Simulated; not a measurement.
**The hydrogen on a lattice site H_O in Na2WO4 (Fd-3m) at charge +1**

Wanted: the geometry of H_O at charge +1 in Na2WO4 (Fd-3m), and the states that it brings. We take a cell of 56 host atoms with 1 O taken out and 1 H put in.

Main program and level: unnamed code; plane-wave PAW DFT, PBEsol; relaxation and single points of a defect supercell at fixed charge in a uniform background.

### 1. Set-up

The cell holds 56 atoms: 16 Na, 8 W, 31 O and 1 H. Its edges and angles: a = 9.109 Å, b = 9.109 Å, c = 9.109 Å, α = 90.0°, β = 90.0°, γ = 90.0°. It derives from Na2WO4 (space group Fd-3m). Nearest the centre at fractional (0.387, 0.387, 0.387): H53 at 0.00 Å, W24 at 1.79 Å, Na9 at 2.39 Å, Na1 at 2.39 Å, Na5 at 2.39 Å, O42 at 2.92 Å, O47 at 2.92 Å, O52 at 2.92 Å. The cell carries charge +1.

Known beforehand: the electronic dielectric constant, 2.87, and the static one, 6.09, from a response run on this crystal (DFPT, PBEsol) at that run's own cell.

The cell's shortest repeat is 9.1 Å.

### 2. Geometry, PBEsol

Each atom starts 0.05 Å or so off its site in a random direction: a symmetric start keeps its symmetry, and would miss off-centre moves and Jahn–Teller distortions. Forces are taken at the zone centre alone. The cell holds 1 electron fewer than the neutral one, with a uniform background that keeps it neutral on the whole.

Contents of qp1.relax_smeared/input.yaml:

```yaml
crystal:
  lattice:
    - [9.1091061, 0.0, 0.0]
    - [0.0, 9.1091061, 0.0]
    - [0.0, 0.0, 9.1091061]
  atoms:
    - { symbol: Na, position: [0.125, 0.375, 0.375] }
    - { symbol: Na, position: [0.125, 0.875, 0.875] }
    - { symbol: Na, position: [0.625, 0.375, 0.875] }
    - { symbol: Na, position: [0.625, 0.875, 0.375] }
    - { symbol: Na, position: [0.375, 0.125, 0.375] }
    - { symbol: Na, position: [0.375, 0.625, 0.875] }
    - { symbol: Na, position: [0.875, 0.125, 0.875] }
    - { symbol: Na, position: [0.875, 0.625, 0.375] }
    - { symbol: Na, position: [0.375, 0.375, 0.125] }
    - { symbol: Na, position: [0.375, 0.875, 0.625] }
    - { symbol: Na, position: [0.875, 0.375, 0.625] }
    - { symbol: Na, position: [0.875, 0.875, 0.125] }
    - { symbol: Na, position: [0.125, 0.125, 0.125] }
    - { symbol: Na, position: [0.125, 0.625, 0.625] }
    - { symbol: Na, position: [0.625, 0.125, 0.625] }
    - { symbol: Na, position: [0.625, 0.625, 0.125] }
    - { symbol: W, position: [0.25, 0.25, 0.75] }
    - { symbol: W, position: [0.25, 0.75, 0.25] }
    - { symbol: W, position: [0.75, 0.25, 0.25] }
    - { symbol: W, position: [0.75, 0.75, 0.75] }
    - { symbol: W, position: [0.0, 0.0, 0.5] }
    - { symbol: W, position: [0.0, 0.5, 0.0] }
    - { symbol: W, position: [0.5, 0.0, 0.0] }
    - { symbol: W, position: [0.5, 0.5, 0.5] }
    - { symbol: O, position: [0.36328797, 0.13671203, 0.63671203] }
    - { symbol: O, position: [0.36328797, 0.63671203, 0.13671203] }
    - { symbol: O, position: [0.86328797, 0.13671203, 0.13671203] }
    - { symbol: O, position: [0.86328797, 0.63671203, 0.63671203] }
    - { symbol: O, position: [0.13671203, 0.36328797, 0.63671203] }
    - { symbol: O, position: [0.13671203, 0.86328797, 0.13671203] }
    - { symbol: O, position: [0.63671203, 0.36328797, 0.13671203] }
    - { symbol: O, position: [0.63671203, 0.86328797, 0.63671203] }
    - { symbol: O, position: [0.13671203, 0.13671203, 0.86328797] }
    - { symbol: O, position: [0.13671203, 0.63671203, 0.36328797] }
    - { symbol: O, position: [0.63671203, 0.13671203, 0.36328797] }
    - { symbol: O, position: [0.63671203, 0.63671203, 0.86328797] }
    - { symbol: O, position: [0.36328797, 0.36328797, 0.86328797] }
    - { symbol: O, position: [0.36328797, 0.86328797, 0.36328797] }
    - { symbol: O, position: [0.86328797, 0.36328797, 0.36328797] }
    - { symbol: O, position: [0.86328797, 0.86328797, 0.86328797] }
    - { symbol: O, position: [0.38671203, 0.11328797, 0.11328797] }
    - { symbol: O, position: [0.38671203, 0.61328797, 0.61328797] }
    - { symbol: O, position: [0.88671203, 0.11328797, 0.61328797] }
    - { symbol: O, position: [0.88671203, 0.61328797, 0.11328797] }
    - { symbol: O, position: [0.11328797, 0.38671203, 0.11328797] }
    - { symbol: O, position: [0.11328797, 0.88671203, 0.61328797] }
    - { symbol: O, position: [0.61328797, 0.38671203, 0.61328797] }
    - { symbol: O, position: [0.61328797, 0.88671203, 0.11328797] }
    - { symbol: O, position: [0.11328797, 0.11328797, 0.38671203] }
    - { symbol: O, position: [0.11328797, 0.61328797, 0.88671203] }
    - { symbol: O, position: [0.61328797, 0.11328797, 0.88671203] }
    - { symbol: O, position: [0.61328797, 0.61328797, 0.38671203] }
    - { symbol: H, position: [0.38671203, 0.38671203, 0.38671203] }
    - { symbol: O, position: [0.38671203, 0.88671203, 0.88671203] }
    - { symbol: O, position: [0.88671203, 0.38671203, 0.88671203] }
    - { symbol: O, position: [0.88671203, 0.88671203, 0.38671203] }
  host:
    repeats: [1, 1, 1]
    atoms:
      - { symbol: Na, position: [0.125, 0.375, 0.375] }
      - { symbol: Na, position: [0.125, 0.875, 0.875] }
      # ... 54 more atoms of the perfect host
total_charge: 1
basis:
  ecutwfc: 420
  xc_grid: 2
hamiltonian:
  xc: pbesol
kpoints:
  mp_grid: { grid: [1, 1, 1] }
scf:
  occupations: { method: fermi_dirac, width: 0.01 }
  max_iter: 100
output:
  forces: true
  charged_corrections:
    epsilon: 2.87
    static_epsilon: 6.09
    defect_position: [0.386712, 0.386712, 0.386712]
relax:
  f_tol: 0.01
  max_steps: 80
  random_displacement: { amplitude: 0.05, seed: 7065 }
checkpoint:
  write: "../qp1.relax_smeared.run"
  compress: false
  write_wavefunctions: true
  write_every: 100000
```

Run with:

```bash
dft run input.yaml --threads 4 --pin off --max-ram 7536MiB --backend cpu --events-out ev --progress --plain --runs-dir out
```

Numbers of over 12 decimals in the logs are rounded to 6 here.

The program printed:

```text
[... repeated set-up lines and file paths are left out, and long positions are rounded to six places ...]
Engine: dft, aarch64-unknown-linux-gnu
Pseudopotentials: kind: paw
Pseudopotential: Na, paw, valence charge 9, recommended cutoff 420 eV (normal), Na.paw
Pseudopotential: W, paw, valence charge 14, recommended cutoff 420 eV (normal), W.paw
Pseudopotential: O, paw, valence charge 6, recommended cutoff 420 eV (normal), O.paw
Pseudopotential: H, paw, valence charge 1, recommended cutoff 420 eV (normal), H.paw
Functional definition: PBEsol
  exchange = pbesol_x
  correlation = pbesol_c
Crystal: 56 atoms, lattice volume = 755.835 Å³
Basis set: ecut = 420 eV, 14771 PW (Γ), exchange–correlation on 128×128×128 points (8 copies of the dense FFT grid, shifted against one another)
Bands: 277, of which v1, the nominal top of the filled ones, is band 221 counted from 1 (220 counted from 0)
Symmetry: 1 space group operations
k-points: 1
Non-local potential: Na, projectors of the file, l = 0: 3, l = 1: 2, l = 2: 1
Non-local potential: W, projectors of the file, l = 0: 3, l = 1: 2, l = 2: 2, l = 3: 1
Non-local potential: O, projectors of the file, l = 0: 2, l = 1: 2, l = 2: 1
Non-local potential: H, projectors of the file, l = 0: 2, l = 1: 1
PAW form: soft (Blöchl's): semilocal exchange-correlation on the pseudo side does not see the compensation charge
PAW frozen core: Na, regenerated for the run's functional, and the local potential with it (the file was generated under x = pbe(κ = 0.804, μ = 0.219515), c = pbe(β = 0.066725))
PAW frozen core: W, regenerated for the run's functional, and the local potential with it (the file was generated under x = pbe(κ = 0.804, μ = 0.219515), c = pbe(β = 0.066725))
PAW frozen core: O, regenerated for the run's functional, and the local potential with it (the file was generated under x = pbe(κ = 0.804, μ = 0.219515), c = pbe(β = 0.066725))
PAW one-centre angular grid: Na, 110 points (default); XC on 64 Gauss nodes
PAW one-centre angular grid: W, 590 points (default); XC on 64 Gauss nodes
PAW one-centre angular grid: O, 110 points (default); XC on 64 Gauss nodes
PAW one-centre angular grid: H, 110 points (default); XC on 64 Gauss nodes
Initial density: superposition of atomic densities (neutral atoms scaled as one to the charged cell's electrons: chi_scale 0, normalization atom), corrected by the library's trained network
Initial wavefunctions: pseudopotential atomic-orbital guess
Functional: x = pbesol(κ = 0.804, μ = 0.123457), c = pbesol(β = 0.046)
SCF iter   1: F=—  HF=-123111.895565 eV  |F-HF|=—  |Δ(HF+E_count)|=         —  Δρ=1.35e-2  dr2=1.99e0  ethr=1.77e-3  ⟨swp⟩=6.0  Hψ=918  notcnv=0  defer=40
preconditioner: auto → Resta (q_TF=auto, 2.495 Å⁻¹)  ε∞=3.4  [insulator: Δε(μ)=3.387 eV  Ē_g=16.173 eV  σ=0.010 eV  W_gap=1.00  n_scr=202 (ndim 8)  ℏωp=25.1 eV  f_vac=0.047  D(μ)=0.00/eV (n_scr^D=0)  ε∞_Penn≈3.4]
SCF iter   2: F=—  HF=-123111.534653 eV  |F-HF|=—  |Δ(HF+E_count)|=   3.61e-1  Δρ=6.92e-3  dr2=4.96e-1  ethr=4.51e-4  ⟨swp⟩=2.0  Hψ=447  notcnv=0  defer=47
SCF iter   3: F=—  HF=-123111.441253 eV  |F-HF|=—  |Δ(HF+E_count)|=   9.34e-2  Δρ=1.95e-3  dr2=8.65e-2  ethr=1.12e-4  ⟨swp⟩=3.0  Hψ=335  notcnv=0  defer=47
SCF iter   4: F=—  HF=-123111.410256 eV  |F-HF|=—  |Δ(HF+E_count)|=   3.10e-2  Δρ=1.58e-3  dr2=2.61e-2  ethr=1.96e-5  ⟨swp⟩=3.0  Hψ=687  notcnv=0  defer=52
SCF iter   5: F=—  HF=-123111.405417 eV  |F-HF|=—  |Δ(HF+E_count)|=   4.84e-3  Δρ=7.67e-4  dr2=5.97e-3  ethr=5.89e-6  ⟨swp⟩=3.0  Hψ=356  notcnv=0  defer=52
SCF iter   6: F=—  HF=-123111.404561 eV  |F-HF|=—  |Δ(HF+E_count)|=   8.56e-4  Δρ=2.55e-4  dr2=5.76e-4  ethr=1.35e-6  ⟨swp⟩=2.0  Hψ=352  notcnv=0  defer=52
SCF iter   7: F=—  HF=-123111.412142 eV  |F-HF|=—  |Δ(HF+E_count)|=   7.58e-3  Δρ=1.74e-4  dr2=2.34e-4  ethr=1.30e-7  ⟨swp⟩=2.0  Hψ=453  notcnv=0  defer=52
SCF iter   8: F=—  HF=-123111.412130 eV  |F-HF|=—  |Δ(HF+E_count)|=   1.21e-5  Δρ=3.77e-5  dr2=9.51e-6  ethr=5.30e-8  ⟨swp⟩=2.0  Hψ=350  notcnv=0  defer=52
SCF iter   9: F=—  HF=-123111.412138 eV  |F-HF|=—  |Δ(HF+E_count)|=   8.52e-6  Δρ=3.29e-5  dr2=8.34e-6  ethr=5.66e-10  ⟨swp⟩=4.0  Hψ=837  notcnv=0
SCF iter  10: F=-123111.412137 eV  HF=-123111.412137 eV  |F-HF|=1.01e-7  |Δ(HF+E_count)|=   1.10e-6  Δρ=6.15e-6  dr2=2.67e-7  ethr=5.66e-10  ⟨swp⟩=3.0  Hψ=807  notcnv=0
SCF 1 converged in 10 iterations: F = -123111.412137 eV  dr2 = 2.67e-7
  greatest PAW one-centre occupation: 1.000 electrons in one spin orbital (limit 2), on the W atom at site 20 (counted from 0), in its partial waves of l = 0
relax step   1: F+E_penalty+E_count = -123111.41213741 eV  Δ(F+E_penalty+E_count) = +0.000e0 eV  max|allowed force component| = 5.837e0 eV/Å  Δτ_max = 0.0000 Å  (10 SCF iters, dr2 threshold 2.50e-6 eV, accepted)
[... the SCF cycles and remarks between the steps are left out from here to the last step ...]
relax step   2: F+E_penalty+E_count = -123112.95962624 eV  Δ(F+E_penalty+E_count) = -1.547e0 eV  max|allowed force component| = 8.259e-1 eV/Å  Δτ_max = 0.1948 Å  (7 SCF iters, dr2 threshold 1.00e-4 eV, accepted)
relax step   3: F+E_penalty+E_count = -123113.15235530 eV  Δ(F+E_penalty+E_count) = -1.927e-1 eV  max|allowed force component| = 1.470e-1 eV/Å  Δτ_max = 0.0807 Å  (7 SCF iters, dr2 threshold 4.26e-5 eV, accepted)
relax step   4: F+E_penalty+E_count = -123113.19019680 eV  Δ(F+E_penalty+E_count) = -3.784e-2 eV  max|allowed force component| = 1.055e-1 eV/Å  Δτ_max = 0.0688 Å  (9 SCF iters, dr2 threshold 1.35e-6 eV, accepted)
relax step   5: F+E_penalty+E_count = -123113.18675266 eV  Δ(F+E_penalty+E_count) = +3.444e-3 eV  max|allowed force component| = 1.050e-1 eV/Å  Δτ_max = 0.0815 Å  (8 SCF iters, dr2 threshold 6.95e-7 eV, rejected (line search))
relax step   6: F+E_penalty+E_count = -123113.19579355 eV  Δ(F+E_penalty+E_count) = -5.597e-3 eV  max|allowed force component| = 3.607e-2 eV/Å  Δτ_max = 0.0396 Å  (9 SCF iters, accepted)
relax step   7: F+E_penalty+E_count = -123113.19601433 eV  Δ(F+E_penalty+E_count) = -2.208e-4 eV  max|allowed force component| = 7.815e-3 eV/Å  Δτ_max = 0.0050 Å  (6 SCF iters, dr2 threshold 1.52e-7 eV, accepted)
iter 1 solved again at ethr=3.02e-10 eV; its pass at ethr=3.10e-3 eV (dr2=1.33e-6 eV) is discarded
SCF iter   1: F=—  HF=-123113.190796 eV  |F-HF|=—  |Δ(HF+E_count)|=         —  Δρ=1.77e-5  dr2=1.35e-6  ethr=3.02e-10  ⟨swp⟩=2.0  Hψ=898  notcnv=0  defer=52
SCF iter   2: F=—  HF=-123113.196014 eV  |F-HF|=—  |Δ(HF+E_count)|=   5.22e-3  Δρ=1.18e-5  dr2=6.75e-7  ethr=3.02e-10  ⟨swp⟩=3.0  Hψ=585  notcnv=0  defer=52
SCF iter   3: F=—  HF=-123113.196014 eV  |F-HF|=—  |Δ(HF+E_count)|=   4.49e-8  Δρ=6.08e-6  dr2=1.70e-7  ethr=1.53e-10  ⟨swp⟩=2.0  Hψ=312  notcnv=0  defer=52
SCF iter   4: F=-123113.196014 eV  HF=-123113.196014 eV  |F-HF|=6.12e-8  |Δ(HF+E_count)|=   6.65e-8  Δρ=4.40e-6  dr2=8.88e-8  ethr=2.26e-11  ⟨swp⟩=3.0  Hψ=711  notcnv=0
SCF 8 converged in 4 iterations: F = -123113.196014 eV  dr2 = 8.88e-8
relax step   8: F+E_penalty+E_count = -123113.19601433 eV  Δ(F+E_penalty+E_count) = -3.594e-9 eV  max|allowed force component| = 7.817e-3 eV/Å  Δτ_max = 0.0000 Å  (4 SCF iters, accepted)
NSCF: frozen V_eff on 1 k-points
the band table was solved once a step of the walk had ended and its energy, with any forces and stress, was formed, with the checks that follow a solve (1071 applications of the Hamiltonian). They found nothing against the state; [...]
SCF converged after 4 iterations
Free energy (F): -123113.196014 eV
Harris-Foulkes:  -123113.196014 eV  (|F-HF|=6.12e-8)
Internal energy: -123113.196014 eV  (E = F + TS)
E sigma→0 (E₀):  -123113.196014 eV
Fermi energy:    6.217984 eV
--- Per-component energies (eV) ---
  E_band       = -5825.932044
  E_kinetic    = 10920.766603
  E_local      = -40290.016419  (includes V_loc(G=0)·N_el)
  E_nonlocal   = 3373.110447
  E_hartree    = 14240.444966
  E_xc         = -4977.834160
  E_vxc        = -5576.708455  (∫ρ·V_xc dr)
  E_paw        = -76258.306469  (= ΣΔE_a)
  E_vpaw       = -2734.036801  (= ΣTr[D̂ρ^β])
  E_aug_tail   = 0.075228  (compensation charges beyond the density's cutoff)
  E_ewald      = -30125.179573
  E_core_change = 3.743363  (= ΣΔE_core)
  E_smearing   = -0.000000  (= −TS)
  E_closure    = 0.000000  (closes the sum)
  E_deformation_potential = 14.147509  (in the stress; not in F)
  Σ components = -123113.196014   (vs F -123113.196014, Δ=0.00e0)
--- Forces (eV/Å), atoms counted from 1 ---
  atom   1  Na     0.00022655     0.00011498    -0.00118054
  atom   2  Na     0.00068399     0.00009867    -0.00073875
  [... 2 atoms left out ...]
  atom   5  Na    -0.00014825     0.00060566     0.00067090
  [... 3 atoms left out ...]
  atom   9  Na     0.00034409    -0.00070712     0.00051393
  [... 14 atoms left out ...]
  atom  24  W      0.00083584    -0.00172265     0.00243989
  atom  25  O      0.00015748    -0.00298184    -0.00133319
  atom  26  O      0.00103128    -0.00230389    -0.00324857
  [... 15 atoms left out ...]
  atom  42  O     -0.00194789    -0.00019516    -0.00057077
  [... 4 atoms left out ...]
  atom  47  O      0.00094789     0.00213371     0.00056746
  [... 4 atoms left out ...]
  atom  52  O      0.00197911     0.00100281    -0.00096031
  atom  53  H      0.00108601     0.00339895     0.00265275
  [... 3 atoms left out ...]
  max |Σ_I F_I| component: 9.77e-5 eV/Å
--- Charged-cell corrections in eV (Makov–Payne, q = +1.000 e, ε = 6.090) ---
  F (periodic)     = -123113.196014  (uncorrected; the corrections below are reported, never added to it)
  E_corr1          = +0.368242  (monopole, q²α_M/2εL)
  F Makov-Payne    = -123112.827772  (F + E_corr1; no measured alignment; for a localised charge, not one spread in a band: unchecked)
  no potential alignment in this run, which stands beside a crystal: run the host's input off dft write-host-input, and read the two finished runs by dft place-levels (neither reads a slab, a wire or a sheet, whose cell leaves a vacuum)
--- Band table (eV) ---
  k-point 0: bands = ["-69.1987", "-68.4998", "-68.4998", "-68.4998", [... 269 left out ...] "14.3066", "14.3744", "14.3745", "14.4024"]
--- Relaxed structure (8 steps of the walk, 7 accepted, 0 SCFs on fresh bases) ---
  F+E_penalty+E_count = -123113.19601433 eV   max|allowed force component| = 7.817e-3 eV/Å
  atoms:
    - { symbol: Na, position: [0.105356, 0.370007, 0.370692] }
    - { symbol: Na, position: [0.125206, 0.874846, 0.875490] }
    [... 2 atoms left out ...]
    - { symbol: Na, position: [0.370639, 0.104745, 0.370539] }
    [... 3 atoms left out ...]
    - { symbol: Na, position: [0.370606, 0.370060, 0.105361] }
    [... 14 atoms left out ...]
    - { symbol: W, position: [0.509448, 0.508803, 0.509364] }
    - { symbol: O, position: [0.366949, 0.141203, 0.627652] }
    - { symbol: O, position: [0.366974, 0.627121, 0.141742] }
    [... 15 atoms left out ...]
    - { symbol: O, position: [0.391999, 0.616402, 0.616980] }
    [... 4 atoms left out ...]
    - { symbol: O, position: [0.617000, 0.391263, 0.616934] }
    [... 4 atoms left out ...]
    - { symbol: O, position: [0.617035, 0.616395, 0.391887] }
    - { symbol: H, position: [0.399248, 0.398526, 0.399099] }
    [... 3 atoms left out ...]
```

Run time: 32 s. Hardware: 4 threads of Arm Neoverse V2, shared host; peak memory 0.94 GiB; 1.9 min of CPU time.

The steps of the relaxation:

```csv
step,energy less that of the first step (eV),largest force component (eV/Å)
1,0.0000,5.8365
2,-1.5475,0.8259
3,-1.7402,0.1470
4,-1.7781,0.1055
5,-1.7746,0.1050
6,-1.7837,0.0361
7,-1.7839,0.0078
8,-1.7839,0.0078
```

Relaxation step 5 was tried and not accepted.

The atoms that moved most (Å, from the sites as typed, ahead of the random displacement, the mean shift of all atoms taken out):

```csv
atom,dx,dy,dz,length
Na5,-0.046,-0.185,-0.046,0.196
Na1,-0.185,-0.046,-0.045,0.196
Na9,-0.046,-0.045,-0.185,0.196
H53,0.108,0.107,0.107,0.186
W24,0.080,0.080,0.080,0.138
O39,-0.096,0.029,0.030,0.105
O38,0.029,-0.095,0.029,0.104
O37,0.029,0.029,-0.095,0.104
```

The largest force component ends at 0.0078 eV/Å, within the tolerance of 0.01 eV/Å. The energy fell by 1.78 eV, counted from the randomly displaced start.

Neighbours of H53 at the end:

```csv
atom,distance (Å)
W24,1.739
Na9,2.701
Na5,2.701
Na1,2.702
O47,2.806
O52,2.807
O42,2.808
O31,3.148
O25,3.149
O35,3.149
O26,3.149
O34,3.150
O29,3.151
```

(Continued in part 2 of 2.)

[Logs are printed without paths, hosts, clocks, repeated set-up lines and the standing remarks that a program may print on its own settings, such as how far it seeks lower states.]

[Hosts, paths, dates, database ids (printed as entryN), source tags and the programs' standing remarks are cut or masked in the printed files.]

[A defect's name tells the site on which it was built; relaxed atoms can leave that site.]

[For some hosts the program warned that the k-mesh of the response run may be too coarse for force constants and the static dielectric constant; such warnings are not shown here.]
